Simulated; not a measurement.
# NaBi (P4/mmm): phonons up a ladder of methods, part 2 of 2

Aim: how much do the phonons of NaBi (P4/mmm) hang on the functional and the potentials, and what does each cost?

DFT PBEsol, scalar-relativistic, plane waves, PAW; PAW set soft_1 (the session's first sound run).

So far. Step 3 (Relaxing to small forces for the phonons): The forces vanish by symmetry and the pressure is 0.000 GPa, within the tolerances set. The cell now holds 27.74 Å³/atom.

**4. Phonons at this level, level PBEsol, PAW; PAW set soft 1**

Phonons at the base level, against which the other rungs are read.

Input file input.yaml:

```yaml
crystal:
  lattice:
    - [3.3651809547, 0.0, 0.0]
    - [0.0, 3.3651809547, 0.0]
    - [0.0, 0.0, 4.8995113224]
  atoms:
    - { symbol: Na, position: [0.5, 0.5, 0.5] }
    - { symbol: Bi, position: [0.0, 0.0, 0.0] }
kpoints:
  mp_grid: { grid: [12, 12, 10] }
hamiltonian:
  xc: pbesol
  pseudopotentials: { kind: paw, paw: { folder: soft_1 }, xc_functional: pbe }
scf:
  occupations: { method: methfessel_paxton, width: 0.2 }
output:
  eigenvalues: true
phonons:
  method: dfpt
```

Command:

```sh
$ dft run input.yaml --threads 8 --pin off --max-ram 16384MiB --backend cpu --events-out ev --progress --plain --runs-dir out
```

Numbers of over 12 decimals in the logs are rounded to 6 here.

The program printed:

```text
zone centre: on kpoints.mp_grid the ground state, and the responses unless they are solved on pairs of k-points, stand on 294 of the mesh's 1440 k-points, reduced under 8 symmetry operations, with k and −k counted as one. Each operation leaves every solved displacement unchanged or reverses it
[...]
Crystal: 2 atoms, lattice volume = 55.484 Å³
Basis set: ecut = 420 eV, 1073 PW (Γ), exchange–correlation on 48×48×72 points (8 copies of the dense FFT grid, shifted against one another)
Bands: 16, of which v1, the nominal top of the filled ones, is band 12 counted from 1 (11 counted from 0)
Symmetry: 16 space group operations
k-points: 294 of 1440 (irreducible under 8 space group operations)
[...]
SCF iter   1: F=—  HF=-13721.640004 eV  |F-HF|=—  |Δ(HF+E_count)|=         —  Δρ=4.40e-2  dr2=1.54e0  ethr=3.10e-3  ⟨swp⟩=5.0  Hψ=25355  notcnv=0
[...]
SCF iter  12: F=-13720.979543 eV  HF=-13720.979543 eV  |F-HF|=3.64e-12  |Δ(HF+E_count)|=  3.64e-12  S|Δr|=    0.00e0  Δρ=5.77e-8  dr2=1.70e-12  ethr=1.00e-12  ⟨swp⟩=5.8  Hψ=18494  notcnv=0
the search or the solves at the SCF's close seem to have found levels that the self-consistency loop had missed (the run counts 3). By its estimate they hold under 1e-12 electrons; where the run keeps them, the occupations were computed again with them
SCF 1 converged in 12 iterations: F = -13720.979543 eV  dr2 = 1.70e-12
[...]
DFPT response loops at Γ: preconditioner auto → Kerker (q_TF=auto, 2.373 Å⁻¹) (partly filled bands, converged f_vac=0.000); β = 1.00, the filter's whole step (`scf.mixing.beta` (0.50) is not read by the response loops under this deck's `scf.mixing.preconditioner`; to damp them name `kerker` or `kerker_dos`, under which they read `scf.mixing.beta`, and type it under 1.00, their step now; both keys bind the ground state too); Broyden in place of MSR1
SCF converged after 12 iterations
[...]
Free energy (F): -13720.979543 eV
[...]
Internal energy: -13720.980725 eV  (E = F + TS)
E sigma→0 (E₀):  -13720.979838 eV
Entropy (-TS):   0.001182 eV (0.591 meV/atom)
Fermi energy:    7.827471 eV
[...]
--- Band table (eV; the first three rows and the last of 294) ---
  k-point 0: bands = [... 8 lower, -14.5555, -4.2592, 5.6682, 8.1444, 10.9228, 10.9228, 14.2238, 14.7289]
  k-point 1: bands = [... 8 lower, -14.5555, -4.2431, 5.2867, 8.6918, 10.9372, 10.9372, 14.2581, 14.7791]
  k-point 2: bands = [... 8 lower, -14.5553, -4.2002, 4.6153, 9.8619, 10.9756, 10.9756, 14.3521, 14.9301]
  k-point 293: bands = [... 8 lower, -14.4918, -0.8619, 5.4009, 5.4009, 7.6966, 10.8227, 11.4143, 11.4143]
--- Phonons (Γ-DFPT): 4 representative perturbations + reference, on 294 of 1440 k-points (Σ response iterations 12) ---
  k mesh reduced under 8 symmetry operations, with k and −k counted as one. Each operation leaves every solved displacement unchanged or reverses it
  ASR residual: 1.450e-5 → 0.000e0 eV/Å²; symmetrization residual: 4.603e-6 eV/Å²
  ASR residual per site (eV/Å²): 1.22e-5 1.45e-5
  Γ frequencies (cm⁻¹): 0.00 0.00 0.00 100.51 100.51 161.09
  non-analytic LO–TO correction: not included (Born effective charges unavailable; polar crystals: no LO–TO splitting at Γ)
```

Elapsed: 13 s, on 8 threads of Intel Xeon 6975P-C (Granite Rapids), shared host; peak memory 1 GiB.

The column dr2 measures how far the density is from self-consistency, as an energy; F and HF (Harris–Foulkes) agree once it is small.

Numbers from this step:

```
sum-rule residual before enforcement                    : 1.45e-5 eV/Å²
point group                                             : 4/mmm
highest optical mode at the zone centre (no LO-TO term) : 161.1 cm⁻¹
lowest optical zone-centre mode                         : 100.5 cm⁻¹
```

Patterns of degenerate modes are one choice out of their space. Modes at Γ, with each element's share of the kinetic energy:

| mode | frequency (cm⁻¹) | symmetry | Na % | Bi % |
| --- | --- | --- | --- | --- |
| 1 | 0.0 | acoustic | 10 | 90 |
| 2 | 0.0 | acoustic | 10 | 90 |
| 3 | 0.0 | acoustic | 10 | 90 |
| 4 | 100.5 | Eu | 90 | 10 |
| 5 | 100.5 | Eu | 90 | 10 |
| 6 | 161.1 | A2u | 90 | 10 |

Displacements in mode 4 (100.5 cm⁻¹), the largest set to 1:
```
Na1  1.00  0.00  0.00
Bi2 -0.11  0.00  0.00
```

Displacements in mode 6 (161.1 cm⁻¹), the largest set to 1:
```
Na1  0.00  0.00  1.00
Bi2  0.00  0.00 -0.11
```

Acoustic zeros apart, the lowest mode solved is real, 101 cm⁻¹.

**5. Relaxation at the next level**

LDA is the simplest rung. It overbinds, so a smaller cell is to be expected. The cell is relaxed at this level first, starting from the base cell; the level goes from PBEsol, PAW; PAW set soft_1 to LDA, PAW; PAW set soft_1.

This step: DFT LDA, scalar-relativistic, plane waves, PAW; PAW set soft_1.

input.yaml, the sections that differ from step 4:

```yaml
hamiltonian:
  xc: lda
  pseudopotentials: { kind: paw, paw: { folder: soft_1 }, xc_functional: pbe }
output:
  forces: true
  stress: true
  eigenvalues: true
  write_density: true
  write_potential: true
  elf: true
  volumetric_format: npy
relax:
  adjacent_minimum: "off"
  f_tol: 0.001
  max_steps: 60
  cell: { stress_tol: 0.01 }
# crystal, kpoints, scf: as in step 4
# phonons: removed
```

The program printed:

```text
[...]
Crystal: 2 atoms, lattice volume = 55.484 Å³
Basis set: ecut = 420 eV, 1073 PW (Γ)
Bands: 16, of which v1, the nominal top of the filled ones, is band 12 counted from 1 (11 counted from 0)
Symmetry: 16 space group operations
[...]
k-points: 168 of 1440
[...]
k-point 167: bands = [... 8 lower, -14.1239, -0.5471, 5.6433, 5.6433, 7.9910, 11.2178, 11.7918, 11.7918]
--- Relaxed structure (4 steps of the walk, 4 accepted, 1 SCFs on fresh bases) ---
[...]
cell:  # Å, volume = 53.0713 Å³
    - [3.326198, 0.0, 0.0]
    - [0.0, 3.326198, 0.0]
    - [0.0, 0.0, 4.796928]
  atoms:
    - { symbol: Na, position: [0.5, 0.5, 0.5] }
    - { symbol: Bi, position: [0.0, 0, 0.0] }
[key lines of the parts left out:]
SCF converged after 7 iterations
Free energy (F): -13555.144949 eV
Fermi energy:    8.177676 eV
P = ⅓ Tr σ = 0.0044 GPa (0.044 kbar)
```

It took 5.5 s on 8 threads; peak memory 0.55 GiB; 35 s of CPU time.

The steps of the relaxation:

| step | energy less that of the first step (eV) | largest force component (eV/Å) | pressure (GPa) | volume (Å³) |
| --- | --- | --- | --- | --- |
| 1 | 0.0000 | 0.0000 | -1.41 | 55.48 |
| 2 | -0.0104 | 0.0000 | -0.31 | 53.62 |
| 3 | -0.0113 | 0.0000 | 0.03 | 53.05 |
| 4 | -0.0113 | 0.0000 | 0.00 | 53.07 |
| 5* | -0.0112 | 0.0000 | 0.00 | 53.07 |

Relaxation steps marked * repeat the geometry before them on a plane-wave basis chosen anew for their cell, so energy and pressure can jump there.

Forces are held to the 16 operations that the run works with; a distortion that breaks them can't arise in this run.

| conventional cell, symmetrised | before | after | change |
| --- | --- | --- | --- |
| a (Å) | 3.365 | 3.326 | -1.2 % |
| b (Å) | 3.365 | 3.326 | -1.2 % |
| c (Å) | 4.900 | 4.797 | -2.1 % |
| volume (Å³/atom) | 27.74 | 26.54 | -4.3 % |

Final coordinates:

```
Na Bi
1.0
     3.32620    0.00000    0.00000
     0.00000    3.32620    0.00000
     0.00000    0.00000    4.79693
Na Bi
1 1
Direct
  0.50000 0.50000 0.50000
  0.00000 0.00000 0.00000
```

This step gave:

* pressure: 0.004401 GPa
* volume per atom: 26.54 Å³

Electrostatic potential energy in the ac plane at fractional y = 0.500, with atoms of Na within 0.2 Å of it. With pseudopotentials it is smooth inside the atoms' cores, unlike the true potential.

Ten even steps from '0' (-57 eV) to '9' (11 eV):
```
99999999999999999
99999999999999999
99999999999999999
99999999999999999
99999999999999999
99999999999999999
99999999999999999
99999998888999999
99999886556889999
99999852002589999
99998730000378999
99998620000268999
99998730000378999
99999852002589999
99999886556889999
99999998888999999
99999999999999999
99999999999999999
99999999999999999
99999999999999999
99999999999999999
99999999999999999
99999999999999999
99999999999999999
```
Columns run along a (3.3 Å; values clipped at the 3rd and 97th percentile), rows up along c (4.8 Å). Atoms in or near the plane, at fractional coordinates: Na at (0.50, 0.50).

Valence density in the ac plane at fractional y = 0.500, with atoms of Na within 0.2 Å of it. It is the smooth field of the valence electrons, not physical close to the nuclei.

Values in e/Å³, 20 rows by 14 columns, each cell a mean:
```
 0  0  0  0  0  0  0  0  0  0  0  0  0  0
 0  0  0  0  0  0  0  0  0  0  0  0  0  0
 0  0  0  0  0  0  0  0  0  0  0  0  0  0
 0  0  0  0  0  0  0  0  0  0  0  0  0  0
 0  0  0  0  0  0  0  0  0  0  0  0  0  0
 0  0  0  0  0  0  0  0  0  0  0  0  0  0
 0  0  0  0  0  0  1  1  1  0  0  0  0  0
 0  0  0  0  0  1  3  5  3  1  0  0  0  0
 0  0  0  0  1  4 11 14 10  3  0  0  0  0
 0  0  0  0  1  6 16 21 15  4  1  0  0  0
 0  0  0  0  1  5 12 16 11  3  0  0  0  0
 0  0  0  0  0  2  4  6  4  1  0  0  0  0
 0  0  0  0  0  0  1  1  1  0  0  0  0  0
 0  0  0  0  0  0  0  0  0  0  0  0  0  0
 0  0  0  0  0  0  0  0  0  0  0  0  0  0
 0  0  0  0  0  0  0  0  0  0  0  0  0  0
 0  0  0  0  0  0  0  0  0  0  0  0  0  0
 0  0  0  0  0  0  0  0  0  0  0  0  0  0
 0  0  0  0  0  0  0  0  0  0  0  0  0  0
 0  0  0  0  0  0  0  0  0  0  0  0  0  0
```
Columns run along a (3.3 Å), rows up along c (4.8 Å). Atoms in or near the plane, at fractional coordinates: Na at (0.50, 0.50).

ELF in the ac plane at fractional y = 0.500, with atoms of Na within 0.2 Å of it. It is the smooth field of the valence electrons, not physical close to the nuclei.

Ten even steps from '0' (0.02) to '9' (0.59):
```
55544321111234455
55544321111234455
55544321111234455
55543321111233455
55443210000123445
55432100000012345
44320000000000234
33200013553100023
21000168998610001
11000599999950001
00002898668982000
00003897447983000
00002898668982000
11000599999950001
21000168998610001
33200013553100023
44320000000000234
55432100000012345
55443210000123445
55543321111233455
55544321111234455
55544321111234455
55544321111234455
55544321111234455
```
Columns run along a (3.3 Å), rows up along c (4.8 Å). Atoms in or near the plane, at fractional coordinates: Na at (0.50, 0.50).

The volume is 26.54 Å³/atom, -4.3 % against the base level.

**6. Phonons at this level, level LDA, PAW; PAW set soft 1**

Phonons at this level's own cell.

input.yaml, the sections that differ from step 5:

```yaml
crystal:
  lattice:
    - [3.3261981934, 0.0, 0.0]
    - [0.0, 3.3261981934, 0.0]
    - [0.0, 0.0, 4.7969275795]
  atoms:
    - { symbol: Na, position: [0.5, 0.5, 0.5] }
    - { symbol: Bi, position: [0.0, 0.0, 0.0] }
output:
  eigenvalues: true
phonons:
  method: dfpt
# kpoints, hamiltonian, scf: as in step 5
# relax: removed
```

The program printed:

```text
[...]
Crystal: 2 atoms, lattice volume = 53.071 Å³
Basis set: ecut = 420 eV, 1041 PW (Γ), exchange–correlation on 48×48×72 points (8 copies of the dense FFT grid, shifted against one another)
Bands: 16, of which v1, the nominal top of the filled ones, is band 12 counted from 1 (11 counted from 0)
Symmetry: 16 space group operations
k-points: 294 of 1440 (irreducible under 8 space group operations)
[...]
k-point 1: bands = [... 8 lower, -14.1914, -4.1315, 5.5770, 9.1305, 11.3375, 11.3375, 14.8045, 15.2296]
  k-point 2: bands = [... 8 lower, -14.1912, -4.0821, 4.8612, 10.3619, 11.3799, 11.3799, 14.9099, 15.3847]
  k-point 293: bands = [... 8 lower, -14.1239, -0.5471, 5.6433, 5.6433, 7.9910, 11.2178, 11.7918, 11.7918]
[...]
ASR residual: 1.809e-4 → 0.000e0 eV/Å²; symmetrization residual: 1.124e-6 eV/Å²
  ASR residual per site (eV/Å²): 1.81e-4 4.80e-5
  Γ frequencies (cm⁻¹): 0.00 0.00 0.00 103.05 103.05 166.20
[...]
[key lines of the parts left out:]
SCF converged after 11 iterations
Free energy (F): -13555.144949 eV
Fermi energy:    8.177676 eV
```

It took 14 s on 8 threads; peak memory 0.96 GiB; 84 s of CPU time.

Numbers from this step:

```
sum-rule residual before enforcement                    : 1.81e-4 eV/Å²
highest optical mode at the zone centre (no LO-TO term) : 166.2 cm⁻¹
lowest optical zone-centre mode                         : 103.0 cm⁻¹
```

The highest optical mode at the zone centre (no LO-TO term) is 166.2 cm⁻¹, +5.1 cm⁻¹ against the base run, at a volume -4.3 % from the base. Acoustic zeros apart, the lowest mode solved is real, 103 cm⁻¹.

**7. Summary of results**

```json
{
 "highest optical mode at the zone centre (no LO-TO term), PBEsol, PAW; PAW set soft_1": "161 cm⁻¹",
 "highest optical mode at the zone centre (no LO-TO term), LDA, PAW; PAW set soft_1": "166 cm⁻¹"
}
```

Across the rungs the highest optical mode at the zone centre (no LO-TO term) spans 161 cm⁻¹ (PBEsol, PAW; PAW set soft_1) to 166 cm⁻¹ (LDA, PAW; PAW set soft_1), a spread of 3.2 % of the base value, while the cell spans 26.54 (LDA, PAW; PAW set soft_1) to 27.74 Å³/atom (PBEsol, PAW; PAW set soft_1). The phonon runs cost from 84 s (LDA, PAW; PAW set soft_1) to 84 s (PBEsol, PAW; PAW set soft_1) of CPU time. The lowest optical mode at Γ spans 101 cm⁻¹ (PBEsol, PAW; PAW set soft_1) to 103 cm⁻¹ (LDA, PAW; PAW set soft_1). With no gap, or one that is small against the smearing, the frequencies hang on the k mesh and the smearing, most of all near Kohn anomalies. Spin-orbit coupling is left out, which can matter for the heavy elements here. The PAW files were made for PBE and serve the other functionals too. These are harmonic frequencies at zero temperature: anharmonic shifts, linewidths and thermal expansion are left out.

[Logs are printed without paths, hosts, clocks, repeated set-up lines and the standing remarks that a program may print on its own settings, such as how far it seeks lower states.]

[Hosts, paths, dates, database ids (printed as entryN), source tags and the programs' standing remarks are cut or masked in the printed files.]
